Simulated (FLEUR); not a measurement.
## HoS: parallel and opposed starts

Aim: find out whether HoS carries moments, and which collinear order costs least.

Calculated with FLEUR MaX-R8.1; PBE with U = 6 eV on Ho f; all-electron FLAPW, Dirac cores, scalar-relativistic bands.

### Step 1. Set-up

It takes space group Fm-3m (No. 225, cubic). Conventional cell: a = 5.465 Å, b = 5.465 Å, c = 5.465 Å, α = 90.00°, β = 90.00°, γ = 90.00°. Ho has 6 S at 2.73 Å nearest. S has 6 Ho at 2.73 Å nearest. Farther neighbours and most contacts between anions are not listed.

Structure file:

```xyz
2
Lattice="0.0000 2.7325 2.7325 2.7325 0.0000 2.7325 2.7325 2.7325 0.0000" Properties=species:S:1:pos:R:3 pbc="T T T"
Ho    0.0000    0.0000    0.0000
S     2.7325    2.7325    2.7325
```

### Step 2. Order 1, typed as ferro +

The parallel start comes first: it shows whether parallel moments hold. A Hubbard U acts on the open shell, since semilocal functionals spread its electrons too much.

The file n_mmp_mat seeds the f occupations with whole cubic orbitals by Hund's first rule, so that the U acts from the first pass. inpgen writes inp.xml from crystal.txt; cutoffs, mixing, functional, smearing and local orbitals are then set in the file. The k list default-1 (kpts.xml, not shown) is a Γ-centred 8×8×8 mesh; where the ranks do not divide the number of points, some are split in two of half the weight.

inp.xml reads:

```
<?xml version="1.0" encoding="UTF-8" standalone="no"?>
<fleurInput fleurInputVersion="0.39">
   <comment>
      HoS
   </comment>
   <calculationSetup>
      <cutoffs Kmax="3.77" Gmax="11.3" GmaxXC="11.3" numbands="0"/>
      <scfLoop itmax="130" minDistance="0.0001" maxIterBroyd="15" imix="Anderson" alpha="0.05" precondParam="0.0" spinf="2.0" sdNocoIR="T"/>
      <coreElectrons ctail="T" frcor="F" kcrel="0" coretail_lmax="0"/>
      <xcFunctional name="pbe" relativisticCorrections="F"/>
      <magnetism jspins="2"/>
      <soc l_soc="F" theta="0.0" phi="0.0" spav="F"/>
      <expertModes spex="0" secvar="F"/>
      <geometryOptimization l_f="F" forcealpha="1.0" forcemix="BFGS" epsdisp="0.00001" epsforce="0.00001"/>
      <ldaU l_linMix="F" mixParam="0.05" spinf="1.0"/>
   </calculationSetup>
   <cell>
      <bzIntegration valenceElectrons="27.0" mode="hist" fermiSmearingEnergy="0.00293995">
         <kPointListSelection listName="default-1"/>
         <xi:include xmlns:xi="http://www.w3.org/2001/XInclude" href="kpts.xml"> </xi:include>
      </bzIntegration>
      <xi:include xmlns:xi="http://www.w3.org/2001/XInclude" href="sym.xml"> </xi:include>
      <bulkLattice scale="1.0">
         <bravaisMatrix>
            <row-1>    0.0000000000000000     5.1636766354694998     5.1636766354694998</row-1>
            <row-2>    5.1636766354694998     0.0000000000000000     5.1636766354694998</row-2>
            <row-3>    5.1636766354694998     5.1636766354694998     0.0000000000000000</row-3>
         </bravaisMatrix>
      </bulkLattice>
   </cell>
   <atomSpecies>
      <species name="Holmium (H4.000" element="Ho" atomicNumber="67">
         <mtSphere radius="2.8" gridPoints="925" logIncrement="0.014"/>
         <atomicCutoffs lmax="10" lnonsphr="8"/>
         <electronConfig flipSpins="F">
            <coreConfig>(1s1/2) (2s1/2) (2p1/2) (2p3/2) (3s1/2) (3p1/2) (3p3/2) (4s1/2) (3d3/2) (3d5/2) (4p1/2) (4p3/2) (4d3/2) (4d5/2)</coreConfig>
            <valenceConfig>(5s1/2) (5p1/2) (5p3/2) (6s1/2) (4f5/2) (4f7/2)</valenceConfig>
            <stateOccupation state="(4f5/2)" spinUp="3.0" spinDown="1.7142857142857"/>
            <stateOccupation state="(4f7/2)" spinUp="4.0" spinDown="2.2857142857143"/>
         </electronConfig>
         <energyParameters s="6" p="6" d="5" f="4"/>
         <ldaU l="3" U="6.0" J="0.0" l_amf="F"/>
         <lo type="SCLO" l="0" n="5" eDeriv="0"/>
         <lo type="SCLO" l="1" n="5" eDeriv="0"/>
      </species>
      <species name="Sulfur (S)" element="S" atomicNumber="16">
         <mtSphere radius="1.99" gridPoints="659" logIncrement="0.018"/>
         <atomicCutoffs lmax="8" lnonsphr="6"/>
         <electronConfig flipSpins="F">
            <coreConfig>(1s1/2) (2s1/2) (2p1/2) (2p3/2)</coreConfig>
            <valenceConfig>(3s1/2) (3p1/2) (3p3/2)</valenceConfig>
            <stateOccupation state="(3p1/2)" spinUp="0.666667" spinDown="0.666667"/>
            <stateOccupation state="(3p3/2)" spinUp="1.333333" spinDown="1.333333"/>
         </electronConfig>
         <energyParameters s="3" p="3" d="3" f="4"/>
      </species>
   </atomSpecies>
   <atomGroups>
      <atomGroup species="Holmium (H4.000">
         <relPos label="                   1">.0000000000 .0000000000 .0000000000</relPos>
         <force calculate="T" relaxXYZ="TTT"/>
      </atomGroup>
      <atomGroup species="Sulfur (S)">
         <relPos label="                   2">1.000/2.000 1.000/2.000 1.000/2.000</relPos>
         <force calculate="T" relaxXYZ="TTT"/>
      </atomGroup>
   </atomGroups>
   <output dos="F" band="F" slice="F">
      <bandDOS minEnergy="-.5*Htr" maxEnergy="0.5*Htr" sigma="0.015" storeEVData="T"/>
      <plotting iplot="0" polar="F">
         <plot TwoD="T" vec1="  1.0  0.0  0.0" vec2="  0.0  1.0  0.0" vec3="  0.0  0.0  1.0" zero="  0.0  0.0  0.0" file="plot"/>
      </plotting>
      <moessbauerParams electricFieldGradient="F" isomerShift="F" coreHyperfine="F" valenceHyperfine="F"/>
   </output>
</fleurInput>
```

crystal.txt reads:

```
HoS
&input film=F cartesian=F /
0.00000000000  2.73250000000  2.73250000000
2.73250000000  0.00000000000  2.73250000000
2.73250000000  2.73250000000  0.00000000000
1.8897261246
1.0 1.0 1.0

2
67 0.00000000000  0.00000000000  0.00000000000 : 4.000
16 0.50000000000  0.50000000000  0.50000000000

&kpt div1=8 div2=8 div3=8 gamma=T /
```

On the command line:

```
$ OMP_NUM_THREADS=1 inpgen -f crystal.txt > inpgen.log  # inp.xml is then edited as shown
$ OMP_NUM_THREADS=1 mpirun -n 4 fleur_MPI > fleur.log
```

The log of the run:

```text
Welcome to FLEUR        (www.flapw.de)
      MaX-Release 8.1          (www.max-centre.eu)

 ========== k-point set info ==========
 Selected k-point list: default-1
 k-point list type: mesh
 0 x 0 x 0
 Number of k points: 32

 ------------Calculation Setup---------------------------
 Number of MPI-tasks      :            4
 Number of PE/node        :            4
 Number of OMP-threads    :            1
 k-points in parallel     :            4
 pe's per k-point         :            1
 No of k-point loops      :            8
 Eigenvalue solver        :       lapack
 Number of basis functions:          274
 Approximate size of matrices (H+S) per k-point:         0.001 GB
 --------------------------------------------------------
 Iteration:     1   Distance:      55.26578601 me/bohr^3
 Iteration:     2   Distance:      51.01032911 me/bohr^3
 Iteration:     3   Distance:      43.99334082 me/bohr^3
 Iteration:     4   Distance:      57.38922756 me/bohr^3
 Iteration:     5   Distance:      46.88585907 me/bohr^3
 Iteration:     6   Distance:      10.01181178 me/bohr^3
 Iteration:     7   Distance:       4.80980287 me/bohr^3
 Iteration:     8   Distance:       3.33815023 me/bohr^3
 Iteration:     9   Distance:       3.50100442 me/bohr^3
 Iteration:    10   Distance:       1.85845927 me/bohr^3
 Iteration:    11   Distance:       1.42557991 me/bohr^3
 Iteration:    12   Distance:       1.08785832 me/bohr^3
 Iteration:    13   Distance:       0.51693780 me/bohr^3
 Iteration:    14   Distance:       0.25656173 me/bohr^3
 Iteration:    15   Distance:       0.04695630 me/bohr^3
 Iteration:    16   Distance:       0.04120096 me/bohr^3
 Iteration:    17   Distance:       0.03241988 me/bohr^3
 Iteration:    18   Distance:       0.01405918 me/bohr^3
 Iteration:    19   Distance:       0.01157052 me/bohr^3
 Iteration:    20   Distance:       0.00631705 me/bohr^3
 Iteration:    21   Distance:       0.00121594 me/bohr^3
 Iteration:    22   Distance:       0.00099136 me/bohr^3
 Iteration:    23   Distance:       0.00032328 me/bohr^3
 Iteration:    24   Distance:       0.00007789 me/bohr^3

 ********************************************************************
 Run finished successfully
 Stop message:
   all done
 ********************************************************************

--- out.xml (last complete iteration) ---
<iteration numberForCurrentRun="   24" overallNumber="   24">
         [... left out ...]
         <bandgap value="0.0446236291" units="eV"/>
         <sumValenceSingleParticleEnergies value="-3.6116934199" units="Htr"/>
         <FermiEnergy value="0.3913682561" units="Htr"/>
         <valenceDensity>
            <mtCharges spin="1">
               <mtCharge atomType="1" total="11.6226794" s="1.0861001" p="3.0365835" d="0.4895725" f="7.0022629"/>
               <mtCharge atomType="2" total="1.9733543" s="0.6693109" p="1.2762199" d="0.0265185" f="0.0010836"/>
            </mtCharges>
            <mtCharges spin="2">
               <mtCharge atomType="1" total="7.6908756" s="1.0821788" p="3.0270764" d="0.4574641" f="3.1159704"/>
               <mtCharge atomType="2" total="1.9867608" s="0.6714480" p="1.2865975" d="0.0274820" f="0.0010426"/>
            </mtCharges>
            <spinDependentCharge spin="1" total="15.4569716" interstitial="1.8609378" mtSpheres="13.5960338"/>
            <spinDependentCharge spin="2" total="11.5430284" interstitial="1.8653920" mtSpheres="9.6776364"/>
            <totalCharge value="27.0000000000"/>
         </valenceDensity>
         [... left out ...]
         <allElectronCharges>
            <spinDependentCharge spin="1" total="43.4569716" interstitial="1.8610810" mtSpheres="41.5958906"/>
            <spinDependentCharge spin="2" total="39.5430284" interstitial="1.8655354" mtSpheres="37.6774929"/>
            <totalCharge value="82.9999999897"/>
         </allElectronCharges>
         <magneticMomentsInMTSpheres units="muBohr">
            <globalMagMoment atomType="1" vec="0.00000   0.00000   3.93180"/>
            <localMagMoment atomType="1" vec="0.00000   0.00000   3.93180"/>
            <globalMagMoment atomType="2" vec="0.00000   0.00000  -0.01341"/>
            <localMagMoment atomType="2" vec="0.00000   0.00000  -0.01341"/>
         </magneticMomentsInMTSpheres>
         <moessbauerParams unitsHFF="kG" unitsIS="e/bohr^3" unitsEFG="Htr/bohr^2">
         </moessbauerParams>
         <totalEnergy value="   -13027.8851754601" units="Htr">
            <sumOfEigenvalues value="    -7970.5188340422">
               <coreElectrons value="-7966.9071406223"/>
               <valenceElectrons value="-3.6116934199"/>
            </sumOfEigenvalues>
            <densityCoulombPotentialIntegral value="-21878.8754506399"/>
            <densityEffectivePotentialIntegral value="-22267.6152961973"/>
            <chargeDenXCDenIntegral value="-297.6090160763"/>
            <FockExchangeEnergyValence value="0.0000000000"/>
            <FockExchangeEnergyCore value="0.0000000000"/>
            <atomTypeDependentContributions atomType="1">
               <electronNucleiInteractionDifferentMTs value="15578.3818790292"/>
               <MadelungTerm value="-30.3290688579"/>
            </atomTypeDependentContributions>
            <atomTypeDependentContributions atomType="2">
               <electronNucleiInteractionDifferentMTs value="470.3992845701"/>
               <MadelungTerm value="-9.9257180501"/>
            </atomTypeDependentContributions>
            <dftUCorrection value="-1.1010542882"/>
            <tkbTimesEntropy value="0.0010748906"/>
            <freeEnergy value="-13027.8862503508"/>
            <extrapolationTo0K value="-13027.8857129055"/>
         </totalEnergy>
         <ldaUDensityMatrix>
            <densityMatrixFor spin="1" atomType="1" uIndex="1" l="3" U="6.00000000" J="0.00000000">
               (+1.00155,+0.00000) (+0.00000,+0.00000) (+0.00000,+0.00000) (+0.00000,+0.00000) (+0.00268,+0.00000) (+0.00000,+0.00000) (+0.00000,+0.00000)
               (+0.00000,+0.00000) (+0.99760,+0.00000) (+0.00000,+0.00000) (+0.00000,+0.00000) (+0.00000,+0.00000) (+0.00050,+0.00000) (+0.00000,+0.00000)
               (+0.00000,+0.00000) (+0.00000,+0.00000) (+1.00017,+0.00000) (+0.00000,+0.00000) (+0.00000,+0.00000) (+0.00000,+0.00000) (+0.00268,+0.00000)
               (+0.00000,+0.00000) (+0.00000,+0.00000) (+0.00000,+0.00000) (+1.00363,+0.00000) (+0.00000,+0.00000) (+0.00000,+0.00000) (+0.00000,+0.00000)
               (+0.00268,+0.00000) (+0.00000,+0.00000) (+0.00000,+0.00000) (+0.00000,+0.00000) (+1.00017,+0.00000) (+0.00000,+0.00000) (+0.00000,+0.00000)
               (+0.00000,+0.00000) (+0.00050,+0.00000) (+0.00000,+0.00000) (+0.00000,+0.00000) (+0.00000,+0.00000) (+0.99760,+0.00000) (+0.00000,+0.00000)
               (+0.00000,+0.00000) (+0.00000,+0.00000) (+0.00268,+0.00000) (+0.00000,+0.00000) (+0.00000,+0.00000) (+0.00000,+0.00000) (+1.00155,+0.00000)
            </densityMatrixFor>
            <densityMatrixFor spin="2" atomType="1" uIndex="1" l="3" U="6.00000000" J="0.00000000">
               (+0.39826,+0.00000) (+0.00000,+0.00000) (+0.00000,+0.00000) (+0.00000,+0.00000) (-0.46323,+0.00000) (+0.00000,+0.00000) (+0.00000,+0.00000)
               (+0.00000,+0.00000) (+0.50254,+0.00000) (+0.00000,+0.00000) (+0.00000,+0.00000) (+0.00000,+0.00000) (+0.49375,+0.00000) (+0.00000,+0.00000)
               (+0.00000,+0.00000) (+0.00000,+0.00000) (+0.63747,+0.00000) (+0.00000,+0.00000) (+0.00000,+0.00000) (+0.00000,+0.00000) (-0.46323,+0.00000)
               (+0.00000,+0.00000) (+0.00000,+0.00000) (+0.00000,+0.00000) (+0.03944,+0.00000) (+0.00000,+0.00000) (+0.00000,+0.00000) (+0.00000,+0.00000)
               (-0.46323,+0.00000) (+0.00000,+0.00000) (+0.00000,+0.00000) (+0.00000,+0.00000) (+0.63747,+0.00000) (+0.00000,+0.00000) (+0.00000,+0.00000)
               (+0.00000,+0.00000) (+0.49375,+0.00000) (+0.00000,+0.00000) (+0.00000,+0.00000) (+0.00000,+0.00000) (+0.50254,+0.00000) (+0.00000,+0.00000)
               (+0.00000,+0.00000) (+0.00000,+0.00000) (-0.46323,+0.00000) (+0.00000,+0.00000) (+0.00000,+0.00000) (+0.00000,+0.00000) (+0.39826,+0.00000)
            </densityMatrixFor>
         </ldaUDensityMatrix>
         <ldaUDensityMatrixConvergence>
            <distance spin="1" distance="0.000000"/>
            <distance spin="2" distance="0.000003"/>
         </ldaUDensityMatrixConvergence>
         <densityConvergence units="me/bohr^3">
            <chargeDensity spin="1" distance="0.0000253199"/>
            <chargeDensity spin="2" distance="0.0000655451"/>
            <overallChargeDensity distance="0.0000778922"/>
            <spinDensity distance="0.0000617036"/>
         </densityConvergence>
      </iteration>
```

The job ended after 17 s (4 MPI ranks of Arm Neoverse V2, shared host; peak memory 0.23 GiB).

Read from the output:

| Property | Result |
| --- | --- |
| free energy | -354506.8447 eV |
| program's band gap on this mesh (in a metal only a level spacing) | 0.04462 eV |
| magnetization | 3.914 μB |
| final state | ferromagnetic |
| largest moment | 3.932 μB |

After 24 cycles the largest moment stands at 3.93 μB.

(Part 1 of 3 ends here.)

[Logs and program files are shortened in this print: banners, set-up blocks, solver, clock and traceback lines can be left out without a mark of their own.]

[Logs are printed without paths, hosts, clocks, repeated set-up lines and the standing remarks that a program may print on its own settings, such as how far it seeks lower states.]

[Hosts, paths, dates, database ids (printed as entryN), source tags and the programs' standing remarks are cut or masked in the printed files.]

[Where a cell is said to come from a database of computed structures, the database is the Materials Project.]
